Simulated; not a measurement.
# V_Rb (+1) in a 54-atom cell of Rb2PtF6 (P-3m1)

One charge state (+1) of a vacancy in Rb2PtF6 (P-3m1), run in a cell of 54 host atoms with 1 Rb taken out.

Calculated with an electronic-structure code; plane-wave PAW DFT, PBEsol; relaxation and single points of a defect supercell at fixed charge in a uniform background.

## (1) Set-up

The cell holds 53 atoms: 11 Rb, 6 Pt and 36 F. Its edges and angles: a = 10.302 Å, b = 10.302 Å, c = 9.618 Å, α = 90.0°, β = 90.0°, γ = 120.0°. It derives from Rb2PtF6 (space group P-3m1). Nearest the centre at fractional (0.333, 0.333, 0.358): F21 at 2.99 Å, F25 at 2.99 Å, F19 at 2.99 Å, F15 at 2.99 Å, F9 at 2.99 Å, F12 at 2.99 Å, F13 at 2.99 Å, F11 at 2.99 Å. The cell carries charge +1.

Screening for the image-charge correction: ε∞ = (2.49, 2.49, 2.36), ε0 = (6.36, 6.36, 7.24), computed on the host (DFPT, PBEsol).

The cell's shortest repeat is 9.6 Å.

Spin is on, and the cell's moment is fixed at 2 μB.

## (2) Relaxing the atoms, PBEsol

Each atom starts 0.05 Å or so off its site in a random direction: a symmetric start keeps its symmetry, and would miss off-centre moves and Jahn–Teller distortions. Forces are taken at one point at (¼, ¼, ¼). The cell holds 1 electron fewer than the neutral one, with a uniform background that keeps it neutral on the whole. The moment is locked at 2 μB to get this spin state; other moments, where tried, are runs of their own.

A first try with fixed occupations did not converge (60 cycles in all, 77 s). This run has a Fermi–Dirac width of 0.01 eV.

File qp1_M2.relax_smeared/input.yaml:

```yaml
crystal:
  lattice:
    - [8.92193332, 5.15108055, 0.0]
    - [-8.92193327, 5.15108064, 0.0]
    - [0.0, 0.0, 9.61846261]
  atoms:
    - { symbol: Rb, position: [0.0, 0.66666667, 0.35756241] }
    - { symbol: Rb, position: [0.66666667, 0.0, 0.35756241] }
    - { symbol: Rb, position: [0.0, 0.33333333, 0.14243759] }
    - { symbol: Rb, position: [0.33333333, 0.0, 0.14243759] }
    - { symbol: Rb, position: [0.66666667, 0.66666667, 0.14243759] }
    - { symbol: Pt, position: [0.0, 0.0, 0.0] }
    - { symbol: Pt, position: [0.33333333, 0.66666667, 0.0] }
    - { symbol: Pt, position: [0.66666667, 0.33333333, 0.0] }
    - { symbol: F, position: [0.0, 0.15894528, 0.39040639] }
    - { symbol: F, position: [0.33333333, 0.82561195, 0.39040639] }
    - { symbol: F, position: [0.66666667, 0.49227862, 0.39040639] }
    - { symbol: F, position: [0.17438805, 0.50772138, 0.39040639] }
    - { symbol: F, position: [0.50772138, 0.17438805, 0.39040639] }
    - { symbol: F, position: [0.84105472, 0.84105472, 0.39040639] }
    - { symbol: F, position: [0.15894528, 0.0, 0.39040639] }
    - { symbol: F, position: [0.49227862, 0.66666667, 0.39040639] }
    - { symbol: F, position: [0.82561195, 0.33333333, 0.39040639] }
    - { symbol: F, position: [0.0, 0.84105472, 0.10959361] }
    - { symbol: F, position: [0.33333333, 0.50772138, 0.10959361] }
    - { symbol: F, position: [0.66666667, 0.17438805, 0.10959361] }
    - { symbol: F, position: [0.15894528, 0.15894528, 0.10959361] }
    - { symbol: F, position: [0.49227862, 0.82561195, 0.10959361] }
    - { symbol: F, position: [0.82561195, 0.49227862, 0.10959361] }
    - { symbol: F, position: [0.17438805, 0.66666667, 0.10959361] }
    - { symbol: F, position: [0.50772138, 0.33333333, 0.10959361] }
    - { symbol: F, position: [0.84105472, 0.0, 0.10959361] }
    - { symbol: Rb, position: [0.0, 0.66666667, 0.85756241] }
    - { symbol: Rb, position: [0.33333333, 0.33333333, 0.85756241] }
    - { symbol: Rb, position: [0.66666667, 0.0, 0.85756241] }
    - { symbol: Rb, position: [0.0, 0.33333333, 0.64243759] }
    - { symbol: Rb, position: [0.33333333, 0.0, 0.64243759] }
    - { symbol: Rb, position: [0.66666667, 0.66666667, 0.64243759] }
    - { symbol: Pt, position: [0.0, 0.0, 0.5] }
    - { symbol: Pt, position: [0.33333333, 0.66666667, 0.5] }
    - { symbol: Pt, position: [0.66666667, 0.33333333, 0.5] }
    - { symbol: F, position: [0.0, 0.15894528, 0.89040639] }
    - { symbol: F, position: [0.33333333, 0.82561195, 0.89040639] }
    - { symbol: F, position: [0.66666667, 0.49227862, 0.89040639] }
    - { symbol: F, position: [0.17438805, 0.50772138, 0.89040639] }
    - { symbol: F, position: [0.50772138, 0.17438805, 0.89040639] }
    - { symbol: F, position: [0.84105472, 0.84105472, 0.89040639] }
    - { symbol: F, position: [0.15894528, 0.0, 0.89040639] }
    - { symbol: F, position: [0.49227862, 0.66666667, 0.89040639] }
    - { symbol: F, position: [0.82561195, 0.33333333, 0.89040639] }
    - { symbol: F, position: [0.0, 0.84105472, 0.60959361] }
    - { symbol: F, position: [0.33333333, 0.50772138, 0.60959361] }
    - { symbol: F, position: [0.66666667, 0.17438805, 0.60959361] }
    - { symbol: F, position: [0.15894528, 0.15894528, 0.60959361] }
    - { symbol: F, position: [0.49227862, 0.82561195, 0.60959361] }
    - { symbol: F, position: [0.82561195, 0.49227862, 0.60959361] }
    - { symbol: F, position: [0.17438805, 0.66666667, 0.60959361] }
    - { symbol: F, position: [0.50772138, 0.33333333, 0.60959361] }
    - { symbol: F, position: [0.84105472, 0.0, 0.60959361] }
  host:
    repeats: [1, 1, 2]
    atoms:
      - { symbol: Rb, position: [0.0, 0.66666667, 0.71512482] }
      - { symbol: Rb, position: [0.33333333, 0.33333333, 0.71512482] }
      # ... 25 more atoms of the perfect host
total_charge: 1
basis:
  ecutwfc: 420
  xc_grid: 2
hamiltonian:
  xc: pbesol
kpoints:
  mp_grid: { grid: [1, 1, 1], shift: [0.25, 0.25, 0.25] }
magnetization:
  spin_polarized: true
  initial_magnetization: 2
  spin_locking: { lock_magnetization: hard }
scf:
  occupations: { method: fermi_dirac, width: 0.01 }
  max_iter: 60
output:
  forces: true
  charged_corrections:
    epsilon: [2.49, 2.49, 2.36]
    static_epsilon: [6.36, 6.36, 7.24]
    defect_position: [0.333333, 0.333333, 0.355488]
relax:
  f_tol: 0.02
  max_steps: 80
  random_displacement: { amplitude: 0.05, seed: 6878 }
checkpoint:
  write: "../qp1_M2.relax_smeared.run"
  compress: false
  write_wavefunctions: true
  write_every: 100000
```

Launch:

```bash
$ dft run input.yaml --threads 4 --pin off --max-ram 6594MiB --backend cpu --events-out ev --progress --plain --runs-dir out
```

Numbers of over 12 decimals in the logs are rounded to 6 here.

Log:

```text
[... repeated set-up lines and file paths are left out, and long positions are rounded to six places ...]
Engine: dft, aarch64-unknown-linux-gnu
Pseudopotentials: kind: paw
Pseudopotential: Rb, paw, valence charge 9, recommended cutoff 420 eV (normal), Rb.paw
Pseudopotential: Pt, paw, valence charge 18, recommended cutoff 420 eV (normal), Pt.paw
Pseudopotential: F, paw, valence charge 7, recommended cutoff 420 eV (normal), F.paw
Functional definition: PBEsol
  exchange = pbesol_x
  correlation = pbesol_c
Crystal: 53 atoms, lattice volume = 884.083 Å³
Basis set: ecut = 420 eV, 17277 PW (Γ), exchange–correlation on 144×144×144 points (8 copies of the dense FFT grid, shifted against one another)
Bands: 283, of which v1, the nominal top of the filled ones, is band 229 counted from 1 (228 counted from 0)
Symmetry: 1 space group operations
k-points: 1
Non-local potential: Rb, projectors of the file, l = 0: 3, l = 1: 2, l = 2: 2
Non-local potential: Pt, projectors of the file, l = 0: 3, l = 1: 2, l = 2: 2, l = 3: 1
Non-local potential: F, projectors of the file, l = 0: 2, l = 1: 2, l = 2: 1
PAW form: soft (Blöchl's): semilocal exchange-correlation on the pseudo side does not see the compensation charge
PAW frozen core: Rb, regenerated for the run's functional, and the local potential with it (the file was generated under x = pbe(κ = 0.804, μ = 0.219515), c = pbe(β = 0.066725))
PAW frozen core: Pt, regenerated for the run's functional, and the local potential with it (the file was generated under x = pbe(κ = 0.804, μ = 0.219515), c = pbe(β = 0.066725))
PAW frozen core: F, regenerated for the run's functional, and the local potential with it (the file was generated under x = pbe(κ = 0.804, μ = 0.219515), c = pbe(β = 0.066725))
PAW one-centre angular grid: Rb, 110 points (default); XC on 64 Gauss nodes
PAW one-centre angular grid: Pt, 590 points (default); XC on 64 Gauss nodes
PAW one-centre angular grid: F, 110 points (default); XC on 64 Gauss nodes
Initial density: superposition of atomic densities (chi_scale 0.1, normalization cell, long waves kept (reshape's long-wave potential 0.41 eV rms))
Starting moments: Σ|m| = 2 μB on 53 of 53 sites
Initial wavefunctions: pseudopotential atomic-orbital guess
Functional: x = pbesol(κ = 0.804, μ = 0.123457), c = pbesol(β = 0.046)
SCF iter   1: F=—  HF=-138561.678226 eV  |F-HF|=—  |Δ(HF+E_count)|=         —  Δρ=7.10e-2 (↑7.10e-2 ↓7.06e-2)  dr2=1.47e2  dr2_m=2.25e-1  M=2.000 μB ∫|m|=2.050 μB  β_m=0.30  ethr=3.10e-3  ⟨swp⟩=5.0  Hψ=2018  notcnv=0  defer=80
preconditioner: auto → Resta (q_TF=auto, 2.445 Å⁻¹)  ε∞=4.4  [insulator: Δε(μ)=0.031 eV  Ē_g=13.324 eV  σ=0.010 eV  W_gap=0.65  n_scr=216 (ndim 8)  ℏωp=24.6 eV  f_vac=0.044  D(μ)=39.16/eV (n_scr^D=332)  ε∞_Penn≈4.4]
spin=Collinear: Resta preconditioning applied to the charge; magnetization (m = ρ↑ − ρ↓) channel mixes plain (no charge-response kernel on spin).
SCF iter   2: F=—  HF=-138515.579294 eV  |F-HF|=—  |Δ(HF+E_count)|=    4.61e1  Δρ=3.28e-2 (↑3.28e-2 ↓3.15e-2)  dr2=3.91e1  dr2_m=8.98e-2  M=2.000 μB ∫|m|=2.051 μB  β_m=0.41  ethr=3.10e-3  ⟨swp⟩=3.0  Hψ=1062  notcnv=0  defer=96
SCF iter   3: F=—  HF=-138513.109633 eV  |F-HF|=—  |Δ(HF+E_count)|=    2.47e0  Δρ=1.48e-2 (↑1.48e-2 ↓1.47e-2)  dr2=1.04e1  dr2_m=2.81e-2  M=2.000 μB ∫|m|=2.060 μB  β_m=0.70  ethr=3.10e-3  ⟨swp⟩=3.0  Hψ=1010  notcnv=0  defer=84
SCF iter   4: F=—  HF=-138519.601260 eV  |F-HF|=—  |Δ(HF+E_count)|=    6.49e0  Δρ=4.60e-3 (↑3.80e-3 ↓4.60e-3)  dr2=6.53e-1  dr2_m=1.01e-2  M=2.000 μB ∫|m|=2.065 μB  β_m=0.74  ethr=2.28e-3  ⟨swp⟩=3.0  Hψ=1208  notcnv=0  defer=91
SCF iter   5: F=—  HF=-138519.546195 eV  |F-HF|=—  |Δ(HF+E_count)|=   5.51e-2  Δρ=2.24e-3 (↑1.85e-3 ↓2.24e-3)  dr2=1.43e-1  dr2_m=3.72e-3  M=2.000 μB ∫|m|=2.063 μB  β_m=0.79  ethr=1.43e-4  ⟨swp⟩=4.0  Hψ=1120  notcnv=0  defer=83
SCF iter   6: F=—  HF=-138519.581437 eV  |F-HF|=—  |Δ(HF+E_count)|=         —  Δρ=1.82e-3 (↑8.04e-4 ↓1.82e-3)  dr2=7.10e-2  dr2_m=4.34e-3  M=2.000 μB ∫|m|=2.061 μB  β_m=0.79  ethr=3.13e-5  ⟨swp⟩=2.5  Hψ=1035  notcnv=0  defer=83
SCF iter   7: F=—  HF=-138519.591155 eV  |F-HF|=—  |Δ(HF+E_count)|=   9.72e-3  Δρ=1.10e-3 (↑3.74e-4 ↓1.10e-3)  dr2=2.40e-2  dr2_m=2.05e-3  M=2.000 μB ∫|m|=2.060 μB  β_m=0.73  ethr=1.55e-5  ⟨swp⟩=2.5  Hψ=816  notcnv=0  defer=83
SCF iter   8: F=—  HF=-138519.593487 eV  |F-HF|=—  |Δ(HF+E_count)|=   2.33e-3  Δρ=2.62e-4 (↑1.80e-4 ↓2.62e-4)  dr2=2.39e-3  dr2_m=7.55e-5  M=2.000 μB ∫|m|=2.060 μB  β_m=0.86  ethr=5.23e-6  ⟨swp⟩=3.0  Hψ=989  notcnv=0  defer=83
SCF iter   9: F=—  HF=-138519.595652 eV  |F-HF|=—  |Δ(HF+E_count)|=   2.17e-3  Δρ=2.79e-4 (↑1.86e-4 ↓2.79e-4)  dr2=1.59e-3  dr2_m=6.57e-5  M=2.000 μB ∫|m|=2.060 μB  β_m=0.71  ethr=5.22e-7  ⟨swp⟩=2.5  Hψ=988  notcnv=0  defer=82
SCF iter  10: F=—  HF=-138519.596013 eV  |F-HF|=—  |Δ(HF+E_count)|=   3.61e-4  Δρ=9.78e-5 (↑4.72e-5 ↓9.78e-5)  dr2=2.52e-4  dr2_m=1.53e-5  M=2.000 μB ∫|m|=2.060 μB  β_m=0.76  ethr=3.48e-7  ⟨swp⟩=2.0  Hψ=924  notcnv=0  defer=82
SCF iter  11: F=—  HF=-138519.596125 eV  |F-HF|=—  |Δ(HF+E_count)|=   1.12e-4  Δρ=5.67e-5 (↑2.87e-5 ↓5.67e-5)  dr2=8.88e-5  dr2_m=4.73e-6  M=2.000 μB ∫|m|=2.060 μB  β_m=0.76  ethr=5.50e-8  ⟨swp⟩=2.0  Hψ=882  notcnv=0  defer=82
SCF iter  12: F=—  HF=-138519.596140 eV  |F-HF|=—  |Δ(HF+E_count)|=   1.49e-5  Δρ=1.64e-5 (↑1.07e-5 ↓1.64e-5)  dr2=7.81e-6  dr2_m=3.79e-7  M=2.000 μB ∫|m|=2.060 μB  β_m=0.78  ethr=1.94e-8  ⟨swp⟩=2.0  Hψ=773  notcnv=0  defer=82
SCF iter  13: F=—  HF=-138519.596139 eV  |F-HF|=—  |Δ(HF+E_count)|=   1.42e-6  Δρ=1.16e-5 (↑5.37e-6 ↓1.16e-5)  dr2=2.59e-6  dr2_m=1.74e-7  M=2.000 μB ∫|m|=2.060 μB  β_m=0.74  ethr=1.70e-9  ⟨swp⟩=2.0  Hψ=997  notcnv=0  defer=82
SCF iter  14: F=—  HF=-138519.596138 eV  |F-HF|=—  |Δ(HF+E_count)|=   8.39e-8  Δρ=2.36e-5 (↑2.58e-6 ↓2.36e-5)  dr2=1.08e-5  dr2_m=1.08e-6  M=2.000 μB ∫|m|=2.060 μB  β_m=0.79  ethr=5.66e-10  ⟨swp⟩=2.0  Hψ=861  notcnv=0  defer=82
SCF iter  15: F=-138519.596134 eV  HF=-138519.596138 eV  |F-HF|=4.65e-6  |Δ(HF+E_count)|=   9.19e-8  Δρ=1.50e-5 (↑1.81e-6 ↓1.50e-5)  dr2=5.05e-6  dr2_m=4.33e-7  M=2.000 μB ∫|m|=2.060 μB  ethr=5.66e-10  ⟨swp⟩=1.0  Hψ=1140  notcnv=0
SCF 1 converged in 15 iterations: F = -138519.596134 eV  dr2 = 5.05e-6
  greatest PAW one-centre occupation: 1.000 electrons in one spin orbital (limit 2), on the Pt atom at site 33 (counted from 0), in its partial waves of l = 0
relax step   1: F+E_penalty+E_count = -138519.59613374 eV  Δ(F+E_penalty+E_count) = +0.000e0 eV  max|allowed force component| = 3.767e0 eV/Å  Δτ_max = 0.0000 Å  (15 SCF iters, dr2 threshold 1.00e-5 eV, accepted)
[... the SCF cycles and remarks between the steps are left out from here to the last step ...]
relax step   2: F+E_penalty+E_count = -138520.46933956 eV  Δ(F+E_penalty+E_count) = -8.732e-1 eV  max|allowed force component| = 3.906e-1 eV/Å  Δτ_max = 0.1949 Å  (15 SCF iters, dr2 threshold 1.00e-4 eV, accepted)
relax step   3: F+E_penalty+E_count = -138520.56662007 eV  Δ(F+E_penalty+E_count) = -9.728e-2 eV  max|allowed force component| = 1.591e-1 eV/Å  Δτ_max = 0.0836 Å  (14 SCF iters, dr2 threshold 9.54e-6 eV, accepted)
relax step   4: F+E_penalty+E_count = -138520.57572658 eV  Δ(F+E_penalty+E_count) = -9.107e-3 eV  max|allowed force component| = 1.232e-2 eV/Å  Δτ_max = 0.0373 Å  (17 SCF iters, dr2 threshold 1.58e-6 eV, accepted)
iter 1 solved again at ethr=1.23e-12 eV; its pass at ethr=3.10e-3 eV (dr2=5.62e-9 eV) is discarded
SCF iter   1: F=—  HF=-138520.575727 eV  |F-HF|=—  |Δ(HF+E_count)|=         —  Δρ=4.07e-7 (↑1.73e-7 ↓4.07e-7)  dr2=5.61e-9  dr2_m=2.97e-10  M=2.000 μB ∫|m|=2.057 μB  β_m=0.65  ethr=1.23e-12  ⟨swp⟩=2.0  Hψ=2015  notcnv=0  defer=82
SCF iter   2: F=—  HF=-138520.575727 eV  |F-HF|=—  |Δ(HF+E_count)|=   3.14e-9  Δρ=2.43e-6 (↑1.67e-7 ↓2.43e-6)  dr2=1.70e-7  dr2_m=1.19e-8  M=2.000 μB ∫|m|=2.057 μB  β_m=0.65  ethr=1.22e-12  ⟨swp⟩=1.5  Hψ=660  notcnv=0  defer=82
SCF iter   3: F=-138520.575727 eV  HF=-138520.575727 eV  |F-HF|=2.96e-8  |Δ(HF+E_count)|=   2.42e-9  Δρ=1.13e-6 (↑8.46e-8 ↓1.13e-6)  dr2=3.18e-8  dr2_m=2.62e-9  M=2.000 μB ∫|m|=2.057 μB  ethr=1.22e-12  ⟨swp⟩=1.0  Hψ=1140  notcnv=0
SCF 5 converged in 3 iterations: F = -138520.575727 eV  dr2 = 3.18e-8
relax step   5: F+E_penalty+E_count = -138520.57572728 eV  Δ(F+E_penalty+E_count) = -6.921e-7 eV  max|allowed force component| = 1.244e-2 eV/Å  Δτ_max = 0.0000 Å  (3 SCF iters, accepted)
NSCF: frozen V_eff on 1 k-points
the band table was solved once a step of the walk had ended and its energy, with any forces and stress, was formed, with the checks that follow a solve (2225 applications of the Hamiltonian). They found nothing against the state; [...]
SCF converged after 3 iterations
Magnetization: 2.0000 μB (230.0000 up, 228.0000 down)
Absolute magnetization: 2.0582 μB (∫|ρ↑−ρ↓|, with the PAW one-centre terms)
Spin contamination: 0.0004 ħ² per cell (⟨S²⟩ above its minimum at these occupations)
Per-site moments (μB) at R_I (Å): [(0.000138154, 1.202672), (0.000136031, 1.204699), (3.9684816305207764e-5, 1.180409), [... 50 left out ...]
Free energy (F): -138520.575727 eV
Harris-Foulkes:  -138520.575727 eV  (|F-HF|=2.96e-8)
Internal energy: -138520.548255 eV  (E = F + TS)
E sigma→0 (E₀):  -138520.561991 eV
Entropy (-TS):   -0.027473 eV (-0.518 meV/atom)
Fermi energy:    3.624114 (↑ 4.968117, ↓ 3.624113) eV
--- Per-component energies (eV) ---
  E_band       = -4872.417657
  E_kinetic    = 13296.311299
  E_local      = -50952.317210  (includes V_loc(G=0)·N_el)
  E_nonlocal   = 5788.258690
  E_hartree    = 19211.037274
  E_xc         = -5785.610694
  E_vxc        = -6925.264832  (∫ρ·V_xc dr)
  E_paw        = -91108.836043  (= ΣΔE_a)
  E_vpaw       = -4501.552885  (= ΣTr[D̂ρ^β])
  E_aug_tail   = 0.072215  (compensation charges beyond the density's cutoff)
  E_ewald      = -28974.073985
  E_core_change = 4.610200  (= ΣΔE_core)
  E_smearing   = -0.027473  (= −TS)
  E_closure    = -0.000000  (closes the sum)
  E_deformation_potential = 12.632019  (in the stress; not in F)
  Σ components = -138520.575727   (vs F -138520.575727, Δ=0.00e0)
--- Forces (eV/Å), atoms counted from 1 ---
  atom   1  Rb    -0.00100568    -0.00060544     0.00657855
  atom   2  Rb     0.00100830    -0.00122629     0.00479709
  [... 6 atoms left out ...]
  atom   9  F      0.00083494     0.00100762     0.00618730
  [... 1 atom left out ...]
  atom  11  F     -0.00030256     0.00031330     0.00945795
  atom  12  F      0.00247222     0.00760150     0.00933510
  atom  13  F     -0.00088973     0.00461752     0.00795923
  [... 1 atom left out ...]
  atom  15  F     -0.00466359    -0.00156586     0.00774856
  atom  16  F      0.00061682     0.00304686     0.00664964
  [... 2 atoms left out ...]
  atom  19  F     -0.00261030     0.00373373    -0.00304078
  [... 1 atom left out ...]
  atom  21  F      0.00103680    -0.00175216    -0.00518672
  [... 3 atoms left out ...]
  atom  25  F      0.00370715     0.00161293    -0.00373790
  [... 22 atoms left out ...]
  atom  48  F      0.00109211     0.00141088    -0.00252859
  [... 5 atoms left out ...]
  max |Σ_I F_I| component: 2.00e-5 eV/Å
--- Charged-cell corrections in eV (Makov–Payne, q = +1.000 e, ε = [6.360, 6.360, 7.240]) ---
  F (periodic)     = -138520.575727  (uncorrected; the corrections below are reported, never added to it)
  E_corr1          = +0.322786  (monopole, q²α_M/2ε̄L, of the cell on which ε is isotropic)
  F Makov-Payne    = -138520.252941  (F + E_corr1; no measured alignment; for a localised charge, not one spread in a band: unchecked)
  no potential alignment in this run, which stands beside a crystal: run the host's input off dft write-host-input, and read the two finished runs by dft place-levels (neither reads a slab, a wire or a sheet, whose cell leaves a vacuum)
--- Band table (eV) ---
  k-point 0 ↑: bands = ["-95.8017", "-95.8009", "-95.7980", "-95.7270", [... 275 left out ...] "14.0236", "14.0285", "14.1385", "14.1533"]
  k-point 0 ↓: bands = ["-95.6945", "-95.6938", "-95.6913", "-95.6348", [... 275 left out ...] "14.0343", "14.0392", "14.1486", "14.1620"]
--- Relaxed structure (5 steps of the walk, 5 accepted, 0 SCFs on fresh bases) ---
  F+E_penalty+E_count = -138520.57572728 eV   max|allowed force component| = 1.244e-2 eV/Å
  atoms:
    - { symbol: Rb, position: [0.000130, 0.667074, 0.351464] }
    - { symbol: Rb, position: [0.666806, 0.000406, 0.351752] }
    [... 6 atoms left out ...]
    - { symbol: F, position: [-0.008967, 0.149457, 0.393171] }
    [... 1 atom left out ...]
    - { symbol: F, position: [0.676739, 0.492242, 0.392714] }
    - { symbol: F, position: [0.174694, 0.518081, 0.393219] }
    - { symbol: F, position: [0.517583, 0.175301, 0.392974] }
    [... 1 atom left out ...]
    - { symbol: F, position: [0.149404, -0.009113, 0.393462] }
    - { symbol: F, position: [0.491711, 0.676469, 0.393076] }
    [... 2 atoms left out ...]
    - { symbol: F, position: [0.333133, 0.515775, 0.106113] }
    [... 1 atom left out ...]
    - { symbol: F, position: [0.150611, 0.151023, 0.107467] }
    [... 3 atoms left out ...]
    - { symbol: F, position: [0.516030, 0.333998, 0.106811] }
    [... 22 atoms left out ...]
    - { symbol: F, position: [0.146745, 0.147003, 0.618369] }
    [... 5 atoms left out ...]
```

Run time: 3.3 min. Hardware: 4 threads of Arm Neoverse V2, shared host; peak memory 2.8 GiB.

The steps of the relaxation:

```
step  energy less that of the first step (eV)  largest force component (eV/Å)
   1                                   0.0000                          3.7673
   2                                  -0.8732                          0.3906
   3                                  -0.9705                          0.1590
   4                                  -0.9796                          0.0123
   5                                  -0.9796                          0.0124
```

The atoms that moved most (Å, from the sites as typed, ahead of the random displacement, the mean shift of all atoms taken out):

```
atom      dx      dy     dz  length
 Rb5  -0.001  -0.196  0.157   0.251
 Rb3   0.166   0.097  0.157   0.248
 Rb4  -0.167   0.096  0.154   0.247
 F48   0.001  -0.127  0.078   0.149
 F46  -0.106   0.060  0.072   0.142
 F52   0.102   0.063  0.069   0.138
 F11   0.093   0.049  0.016   0.107
 F12  -0.086   0.052  0.021   0.103
```

The largest force component ends at 0.0124 eV/Å, within the tolerance of 0.02 eV/Å. The energy fell by 0.98 eV, counted from the randomly displaced start.

Neighbours of the ideal centre at the end:

```
atom  distance (Å)
 F21         3.053
 F25         3.057
 F19         3.064
 F13         3.076
  F9         3.076
 F15         3.078
 F16         3.083
 F11         3.085
 F12         3.086
```

(Part 1 of 2 ends here.)

[Logs are printed without paths, hosts, clocks, repeated set-up lines and the standing remarks that a program may print on its own settings, such as how far it seeks lower states.]

[Hosts, paths, dates, database ids (printed as entryN), source tags and the programs' standing remarks are cut or masked in the printed files.]

[A defect's name tells the site on which it was built; relaxed atoms can leave that site.]

[For some hosts the program warned that the k-mesh of the response run may be too coarse for force constants and the static dielectric constant; such warnings are not shown here.]
